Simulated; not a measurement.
# Bands by layer and vacuum level of the (110) face of NaBi (8-atom slab), part 3 of 4

Wanted: the bands by layer, the work function or ionisation potential, and valence spectra of the (110) face of NaBi (8-atom slab). Spin–orbit coupling is left out of the bands unless a step names it.

DFT, LDA, plane-wave PAW, default files, scalar-relativistic.

So far, work function, upper face (eV): step 3 (relaxation) 3.40.

### 4. Bands by layer (continued)

From the Fermi level. The planar mean, electrostatic potential by z:

z (Å), planar mean, electrostatic potential (eV) and a bar from the least value:
```
      0.0        3.3 ##############################
      0.5        3.3 ##############################
      1.0        3.3 ##############################
      1.5        3.3 ##############################
      2.0        3.3 ##############################
      2.5        3.3 ##############################
      3.0        3.3 ##############################
      3.5        3.3 ##############################
      4.0        3.3 ##############################
      4.5        3.3 ##############################
      5.0        3.3 ##############################
      5.5        3.3 ##############################
      6.0        3.1 ##############################
      6.5        2.8 #############################
      7.0        1.7 ###########################
      7.5       -1.9 ###################
      8.0       -9.2 ####
      8.5       -8.5 #####
      9.0       -2.9 #################
      9.5       -1.3 ####################
     10.0       -7.3 ########
     10.5      -10.8 
     11.0       -4.2 ##############
     11.5        0.2 #######################
     12.0       -1.3 ####################
     12.5       -8.6 #####
     13.0      -10.2 #
     13.5       -3.0 #################
     14.0       -1.3 ####################
     14.5       -6.2 ##########
     15.0      -10.0 ##
     15.5       -5.3 ############
     16.0        0.7 ########################
     16.5        2.4 ############################
     17.0        3.0 #############################
     17.5        3.2 ##############################
     18.0        3.3 ##############################
     18.5        3.3 ##############################
     19.0        3.3 ##############################
     19.5        3.3 ##############################
     20.0        3.3 ##############################
     20.5        3.3 ##############################
     21.0        3.3 ##############################
     21.5        3.3 ##############################
     22.0        3.3 ##############################
     22.5        3.3 ##############################
     23.0        3.3 ##############################
```

Sums over each group's atoms; left-over states aren't shared out by site. Site centres, by row:

```tsv
group	element	shell	occupied states	centre of occupied part (eV)	centre up to the window's top (eV)
layer 1	Na	3s	0.3844	-4.056	0.9843
layer 1	Na	2p	5.993	-25.01	-25.01
layer 1	Bi	6s	1.881	-10.15	-9.521
layer 1	Bi	6p	3.76	-2.196	-0.9475
layer 1	Bi	5d	9.997	-22.41	-22.41
layer 2	Na	3s	0.4024	-5.495	0.5419
layer 2	Na	2p	5.985	-24.51	-24.51
layer 2	Bi	6s	1.878	-10.24	-9.63
layer 2	Bi	6p	3.594	-2.821	-1.132
layer 2	Bi	5d	9.997	-22.65	-22.65
layer 3	Na	3s	0.4024	-5.495	0.5419
layer 3	Na	2p	5.985	-24.51	-24.51
layer 3	Bi	6s	1.878	-10.24	-9.63
layer 3	Bi	6p	3.594	-2.821	-1.132
layer 3	Bi	5d	9.997	-22.65	-22.65
other layers	Na	3s	0.3844	-4.056	0.9843
other layers	Na	2p	5.993	-25.01	-25.01
other layers	Bi	6s	1.881	-10.15	-9.521
other layers	Bi	6p	3.76	-2.196	-0.9475
other layers	Bi	5d	9.997	-22.41	-22.41
```

Broadened DOS, unweighted empty DOS against E, zero at the Fermi level; read off at these points:

```tsv
E (eV)	broadened DOS, unweighted empty DOS (states/eV/cell)
-0.93	3.3e-5
-0.72	0.00153
-0.53	0.0308
-0.23	0.638
-0.03	1.95
0.17	3.32
0.38	3.87
0.47	3.90
0.57	3.81
0.88	3.03
1.07	2.43
1.27	2.02
1.48	2.16
1.68	2.86
1.88	3.58
2.17	4.72
2.38	5.55
2.58	5.82
2.77	5.86
2.98	5.96
3.27	6.00
3.48	6.22
3.67	6.56
```

The spectra weight each projected shell by its atomic cross section (Dirac–Hartree–Slater) and angular factor, for linear light with the analyser at 10° from the polarisation. Broadening, on top of any smearing of the DOS itself: a Gaussian of 0.45 eV and a Lorentzian of 0.2 eV plus 0.05 times the binding energy (full widths), Fermi edge at 20 K. Each atom is damped by exp[−depth/(λ cos θ)], θ = 45° from the normal, λ from the universal curve. Curves are cut 10 eV under the photon energy, above any shell that the free atom's threshold puts out of reach, or at the lower edge of the window: 11.2 eV at 21.2 eV, 27.1 eV at 100 eV, 27.1 eV at 250 eV, 27.1 eV at 1486.7 eV and 27.1 eV at 5950 eV. A star in tables and legends marks shells that hold the states left over by the projection (0.3 % of the filled ones), a stand-in for orbitals that the files don't project on. Dipole terms alone, which is rough above 3 keV; no background, satellites or final-state effects.

Share of each shell in the spectrum's area (%), by photon energy:

```tsv
shell	21.2 eV	100 eV	250 eV	1486.7 eV	5950 eV
Na 2p	0.0	51.6	92.3	4.5	0.5
Bi 6s	7.3	0.3	2.0	2.9	6.1
Bi 6p	92.1	0.5	1.0	3.4	7.0
Bi 5d	0.0	47.6	4.5	89.2	86.4
```

Regions along c: top from 13.4 to 19.2 Å, middle from 9.8 to 13.4 Å.

States with weight above 0.08 nearest the zero at X of the zone, within the window kept, -4.3 to 3.5 eV (levels that the program groups as degenerate share a row):

```tsv
E (eV)	weight, total	weight, top	weight, middle
-2.71	1.00	0.22	0.57
-1.99	1.00	0.28	0.45
-1.73	1.00	0.34	0.31
-1.70	1.00	0.36	0.27
-1.31	1.00	0.33	0.34
-0.53	1.00	0.25	0.50
-0.52	1.00	0.40	0.19
0.82	1.00	0.33	0.34
1.16	1.00	0.35	0.30
2.65	1.00	0.25	0.50
```

States with weight above 0.08 nearest the zero at Γ of the zone, within the window kept, -4.3 to 3.5 eV (levels that the program groups as degenerate share a row):

```tsv
E (eV)	weight, total	weight, top	weight, middle
-1.91	1.00	0.37	0.26
-1.69	1.00	0.34	0.32
-1.39	1.00	0.37	0.27
-1.04	1.00	0.41	0.17
0.25	1.00	0.35	0.30
0.29	1.00	0.38	0.23
0.44	1.00	0.23	0.53
0.53	1.00	0.33	0.35
1.29	1.00	0.24	0.52
1.90	1.00	0.35	0.29
```

States with weight above 0.08 nearest the zero at Y of the zone, within the window kept, -4.3 to 3.5 eV (levels that the program groups as degenerate share a row):

```tsv
E (eV)	weight, total	weight, top	weight, middle
-4.13	2.00	0.51	0.97
-2.35	2.00	0.73	0.53
-0.80	2.00	0.29	1.42
-0.37	2.00	0.89	0.22
0.42	2.00	0.73	0.54
2.17	2.00	0.56	0.88
2.49	2.00	0.58	0.82
3.09	2.00	0.83	0.33
```

States with weight above 0.08 nearest the zero at S of the zone, within the window kept, -4.3 to 3.5 eV (levels that the program groups as degenerate share a row):

```tsv
E (eV)	weight, total	weight, top	weight, middle
-3.79	2.00	0.51	0.98
-2.72	2.00	0.34	1.31
-2.14	2.00	0.84	0.31
-2.00	2.00	0.73	0.53
0.96	2.00	0.73	0.54
1.59	2.00	0.67	0.65
3.03	2.00	0.69	0.61
3.33	2.00	0.62	0.74
```

The largest force component on a free atom is 0.059 eV/Å, a little over the usual target of 0.03 eV/Å. The work function differs by 0.06 eV from that of the relaxation's coarser mesh, a measure of the mesh error. At the Fermi level the DOS is 3.65 states/eV a cell, and on the broadened curves Bi 6p holds 83 % of the total there.

### 5. Before relaxation

The unrelaxed cell shows how much of the result comes from relaxation.

Contents of input.yaml:

```yaml
crystal:
  lattice:
    - [4.86713862, 0.0, 0.0]
    - [0.0, 4.815685142, 0.0]
    - [0.0, 0.0, 23.2235277131]
  atoms:
    - { symbol: Na, position: [0.5, 0.5, 0.655521758] }
    - { symbol: Bi, position: [1.0, 0.0, 0.655521758] }
    - { symbol: Na, position: [0.5, 0.0, 0.551840586] }
    - { symbol: Bi, position: [1.0, 0.5, 0.551840586] }
    - { symbol: Na, position: [0.5, 0.5, 0.448159414] }
    - { symbol: Bi, position: [1.0, 0.0, 0.448159414] }
    - { symbol: Na, position: [0.5, 0.0, 0.344478242] }
    - { symbol: Bi, position: [1.0, 0.5, 0.344478242] }
kpoints:
  mp_grid: { grid: [8, 8, 1] }
scf:
  occupations: { method: fermi_dirac, width: 0.05 }
  n_extra_bands: 14
hamiltonian:
  xc: lda
  pseudopotentials: { kind: paw }
output:
  forces: true
  write_potential: true
  volumetric_format: []
  efg: { contact_densities: true }
  dos:
    projected: true
    de: 0.05
    e_range: [-30, 12]
    method: { smearing: { sigma: 0.15, scheme: gaussian } }
  eigenstates:
    kpoints:
      - [0.5, 0.0, 0.0]
      - [0.45833333, 0.0, 0.0]
      - [0.41666667, 0.0, 0.0]
      - [0.375, 0.0, 0.0]
      - [0.33333333, 0.0, 0.0]
      - [0.29166667, 0.0, 0.0]
      # [... 40 more points ...]
      - [0.5, 0.08333333, 0.0]
      - [0.5, 0.04166667, 0.0]
    e_range: [-8.0, 4.0]
    unfold:
      supercell_matrix: [[1, 0, 0], [0, 1, 0], [0, 0, 1]]
      layers: { axis: 3, edges: [0.172239, 0.422669, 0.577331, 0.57819, 0.82776] }
```

Command:

```console
$ dft run input.yaml --threads 4 --pin off --max-ram 12288MiB --backend cpu --events-out ev --progress --plain --runs-dir out
```

Numbers of over 12 decimals in the logs are rounded to 6 here.

Output:

```text
[...]
Crystal: 8 atoms, lattice volume = 544.327 Å³
Basis set: ecut = 420 eV, 10609 PW (Γ)
Bands: 62, of which v1, the nominal top of the filled ones, is band 48 counted from 1 (47 counted from 0)
Symmetry: 8 space group operations
[...]
k-points: 25 of 64
[...]
SCF iter   1: F=—  HF=-54211.032974 eV  |F-HF|=—  |Δ(HF+E_count)|=         —  Δρ=3.69e-3  dr2=6.44e-2  ethr=1.77e-3  ⟨swp⟩=8.5  Hψ=6820  notcnv=0  defer=67
[...]
SCF iter   7: F=-54211.007911 eV  HF=-54211.007911 eV  |F-HF|=2.63e-8  |Δ(HF+E_count)|=   9.10e-8  Δρ=2.65e-6  dr2=8.85e-8  ethr=1.04e-10  ⟨swp⟩=19.6  Hψ=14163  notcnv=0
SCF 1 converged in 7 iterations: F = -54211.007911 eV  dr2 = 8.85e-8
[...]
SCF converged after 7 iterations
Free energy (F): -54211.007911 eV
[...]
Internal energy: -54210.975461 eV  (E = F + TS)
E sigma→0 (E₀):  -54210.991686 eV
Entropy (-TS):   -0.032450 eV (-4.056 meV/atom)
Fermi energy:    0.848392 eV
[...]
--- Forces (eV/Å), atoms counted from 1 ---
  atom   1  Na     0.00000000     0.00000000     0.09485517
  atom   2  Bi     0.00000000     0.00000000    -0.97816608
  atom   3  Na     0.00000000     0.00000000     0.09338133
  atom   4  Bi     0.00000000     0.00000000     0.73593788
  atom   5  Na     0.00000000     0.00000000    -0.09338133
  atom   6  Bi     0.00000000     0.00000000    -0.73593788
  atom   7  Na     0.00000000     0.00000000    -0.09485517
  atom   8  Bi     0.00000000     0.00000000     0.97816608
  max |Σ_I F_I| component: 0.00e0 eV/Å
[...]
atom   1  Na V_zz =    +0.648060   η = 0.0112   by run symmetry: allowed
            electrostatic potential = -971.543370 V   contact ρ = 5837.452188 e/Å³
  atom   2  Bi V_zz =   -70.875858   η = 0.0729   by run symmetry: allowed
            electrostatic potential = -17819.659020 V   contact ρ = 17837408.798504 e/Å³
  atom   3  Na V_zz =    -0.257691   η = 0.7557   by run symmetry: allowed
            electrostatic potential = -971.757943 V   contact ρ = 5837.529037 e/Å³
  atom   4  Bi V_zz =   -75.228026   η = 0.0563   by run symmetry: allowed
            electrostatic potential = -17819.525015 V   contact ρ = 17837445.215638 e/Å³
  atom   5  Na V_zz =    -0.257691   η = 0.7557   by run symmetry: allowed
            electrostatic potential = -971.757943 V   contact ρ = 5837.529037 e/Å³
  atom   6  Bi V_zz =   -75.228026   η = 0.0563   by run symmetry: allowed
            electrostatic potential = -17819.525015 V   contact ρ = 17837445.215638 e/Å³
  atom   7  Na V_zz =    +0.648060   η = 0.0112   by run symmetry: allowed
            electrostatic potential = -971.543370 V   contact ρ = 5837.452188 e/Å³
  atom   8  Bi V_zz =   -70.875858   η = 0.0729   by run symmetry: allowed
            electrostatic potential = -17819.659020 V   contact ρ = 17837408.798504 e/Å³
--- Band table (eV; the first three rows and the last of 25) ---
  k-point 0: bands = [... 44 lower, -0.2718, 0.0018, 0.3141, 1.0964, 1.2245, 1.4887, 1.5569, 2.0297, ... 10 higher]
  k-point 1: bands = [... 44 lower, -0.4423, 0.0628, 0.6146, 1.0043, 1.1002, 1.6397, 1.9047, 2.3570, ... 10 higher]
  k-point 2: bands = [... 44 lower, -0.5202, 0.2326, 0.7170, 1.0874, 1.0911, 1.5457, 2.2512, 2.7175, ... 10 higher]
  k-point 24: bands = [... 44 lower, -0.9400, -0.9400, -0.8951, -0.8951, 1.3533, 1.3533, 2.6298, 2.6298, ... 10 higher]
```

It took 22 s on 4 threads of Intel Xeon Platinum 8488C (Sapphire Rapids), shared host; peak memory 1.7 GiB.

Numbers from this step:

```yaml
free_energy: -54211.0079 eV
energy_at_zero_smearing: -54210.9917 eV
smearing_term_ts: 0.03245 eV
fermi_energy: 0.8484 eV
share_of_occupied_states_in_no_projected_shell: 0.0027 of the occupied states in the window
dos_at_the_fermi_level: 4.277 states/eV/cell
work_function_upper_face: 3.854 eV
work_function_lower_face: 3.854 eV
```

A(k,E), total over k along the path and E. Zero: Fermi level.

Values in eV⁻¹, 12 rows by 16 columns, each cell a mean:
```
0.7 0.7 2.0 2.8 2.3 1.4 1.4 3.1 3.1 3.3 3.0 3.7 3.4 3.6 2.9 1.2
1.9 1.3 1.5 1.8 2.1 2.6 2.8 2.2 1.3 0.3 1.3 2.1 2.0 1.4 1.5 2.0
1.2 1.7 1.8 3.1 3.0 2.2 1.2 0.4 0.2 0.2 0.4 1.0 1.2 1.2 1.2 0.7
1.3 2.2 2.3 2.1 3.1 3.3 3.4 4.6 4.2 2.3 1.8 1.2 1.1 1.1 1.1 1.6
3.1 2.6 2.6 3.1 2.4 1.6 1.8 1.4 2.2 2.8 1.0 0.2 0.3 1.5 2.9 3.1
2.9 2.9 3.5 3.4 2.9 2.8 2.1 1.7 2.0 3.2 5.1 4.4 4.7 2.7 1.7 2.8
1.1 1.2 1.4 1.0 1.6 2.0 0.5 0.6 0.3 0.2 0.6 1.9 1.9 2.9 3.1 1.3
1.1 1.0 0.1 0.0 0.0 0.3 1.8 2.1 2.2 2.0 2.1 1.9 1.7 1.2 1.0 1.1
0.1 0.0 0.0 0.0 0.0 0.0 0.0 0.1 0.1 0.1 0.1 0.0 0.0 0.0 0.1 0.1
0.0 0.0 0.0 0.0 0.0 0.0 0.0 0.0 0.0 0.0 0.0 0.0 0.0 0.0 0.0 0.0
0.0 0.0 0.0 0.0 0.0 0.0 0.0 0.0 0.0 0.0 0.0 0.0 0.0 0.0 0.0 0.0
0.0 0.0 0.0 0.0 0.0 0.0 0.0 0.0 0.0 0.0 0.0 0.0 0.0 0.0 0.0 0.0
```
Columns: k along the path (Å⁻¹) from 0 to 2.60; rows upwards: E (eV) from -7.7 to 3.18.

Peaks of A(k,E) at the labelled points: for each region the eleven nearest the zero at most, each over 6 % of that point's highest, and the highest may be left out; weight and spread sum the levels within three half widths or 0.3 eV, so near peaks share levels. Peaks of the spectral function, the first 40 of 104 rows:

```tsv
point	weight on	E (eV)	A (1/eV)	weight near the peak	rms spread of levels (eV)
X	total	-2.92	6.447	1	0
X	total	-2	12.85	2	0.001
X	total	-1.7	6.83	3	0.14
X	total	-1.14	6.603	2	0.133
X	total	-0.88	6.86	3	0.225
X	total	-0.6	6.7	2	0.142
X	total	0	6.342	1	0
X	total	0.64	6.231	1	0
X	total	1.5	6.408	1	0
X	total	2.24	6.439	1	0
X	top	-2.92	2.494	0.388	0
X	top	-2	3.152	0.485	0.001
X	top	-1.7	2.527	0.863	0.147
X	top	-1.14	2.313	0.741	0.133
X	top	-0.88	2.639	0.995	0.212
X	top	-0.6	1.742	0.644	0.139
X	top	0	2.546	0.403	0
X	top	0.64	2.321	0.373	0
X	top	1.5	2.245	0.351	0
X	top	2.24	1.527	0.236	0
X	middle	-2.92	1.43	0.219	0
X	middle	-2	6.48	1.019	0.001
X	middle	-1.7	1.769	1.263	0.117
X	middle	-1.14	1.955	0.511	0.132
X	middle	-0.88	1.552	0.998	0.239
X	middle	-0.6	3.18	0.702	0.131
X	middle	0	1.219	0.188	0
X	middle	0.64	1.584	0.254	0
X	middle	1.5	1.896	0.295	0
X	middle	2.24	3.348	0.523	0
Γ	total	-1.7	7.042	2	0.089
Γ	total	-1.52	7.015	2	0.089
Γ	total	-1.12	6.822	2	0.137
Γ	total	-0.84	6.742	2	0.137
Γ	total	-0.54	6.617	1	0
Γ	total	0.26	7.301	2	0.064
Γ	total	0.38	7.59	3	0.163
Γ	total	0.66	9.189	3	0.143
Γ	total	0.7	9.162	2	0.034
Γ	total	1.18	6.604	1	0
```

The DOS has structure finer than the step of the table below, so its rows give means over 2 eV, whole bins alone (the curve runs from -26.5 to 4.67 eV). Peaks (eV: height): total -24.4: 62.8, -22.3: 94.9; Bi 6p -2.2: 5.03, -1.4: 7.68, 0.2: 5.26, 2.3: 3.41; Bi 6s -11.5: 2.11, -10.6: 3.90, -10.0: 7.09; Na 3s -11.6: 0.364, -2.2: 0.594, 2.7: 2.07, 3.3: 2.53.

* holds the states left over by the projection beside any projected weight of its own. Table of DOS by E, zero at the Fermi level; means over each step; values in states/eV/cell:

```tsv
E (eV)	total	Bi 6p	Bi 6s	Na 3s	Na 3p*	Bi 5d	Na 2p
-24	12.0	0.0115	8.4e-4	0.00314	0	0.00477	12.0
-22	20.0	0.00464	0.00152	0.00228	0.00392	20.0	0
-20	0	0	0	0	0	0	0
-18	0	0	0	0	0	0	0
-16	0	0	0	0	0	0	0
-14	0	0	0	0	0	0	0
-12	0.849	0.0374	0.704	0.106	0.00141	4.3e-4	0
-10	3.14	0.137	2.91	0.0946	0.00454	0.00122	0
-8	0.00664	1.5e-4	0.00646	2.0e-5	0	0	0
-6	0	0	0	0	0	0	0
-4	1.34	1.15	0.0279	0.149	0.00762	5.2e-4	0
-2	4.93	4.37	0.122	0.366	0.0676	0.00230	0
0	3.77	3.39	0.0972	0.175	0.107	0.00167	0
2	3.36	1.78	0.0813	1.05	0.450	0.00151	0
```

The planar mean, electrostatic potential oscillates, so the rows of the table below give means over windows of 1 Å about each position, cut where the curve ends. Its maxima inside the range that stand out by 2 % of the span (Å: eV): 9.1: 0.774, 11.6: 0.555, 14.1: 0.774. Its minima: 8.0: -10.8, 10.5: -10.9, 12.8: -10.9, 15.2: -10.8.

From the Fermi level. Table of planar mean, electrostatic potential by z; means over each step:

```tsv
z (Å)	planar mean, electrostatic potential (eV)
0	3.85
1	3.85
2	3.85
3	3.85
4	3.85
5	3.81
6	3.48
7	0.203
8	-8.65
9	-0.747
10	-6.37
11	-4.51
12	-2.24
13	-8.29
14	-0.185
15	-7.90
16	-1.95
17	3.23
18	3.79
19	3.85
20	3.85
21	3.85
22	3.85
23	3.85
```

Levels are drawn here with a half width of 0.05 eV, so heights of A(k,E) don't compare between steps with other widths.

Side by side:

```tsv
quantity	this run	base run	difference
work function, upper face (eV)	3.8538	3.3355	0.518
work function, lower face (eV)	3.8538	3.3355	0.518
DOS at the Fermi level (states/eV/cell)	4.2765	3.6478	0.629
```

The two runs differ clearly in the work function, upper face: 3.85 eV against 3.34 eV.

(Continued in part 4 of 4.)

[Logs are printed without paths, hosts, clocks, repeated set-up lines and the standing remarks that a program may print on its own settings, such as how far it seeks lower states.]

[Hosts, paths, dates, database ids (printed as entryN), source tags and the programs' standing remarks are cut or masked in the printed files.]

[Maps of the electrostatic potential energy from the program leave out the sawtooth potential of an applied field or a dipole correction, so their vacuum need not be flat; work functions include it.]
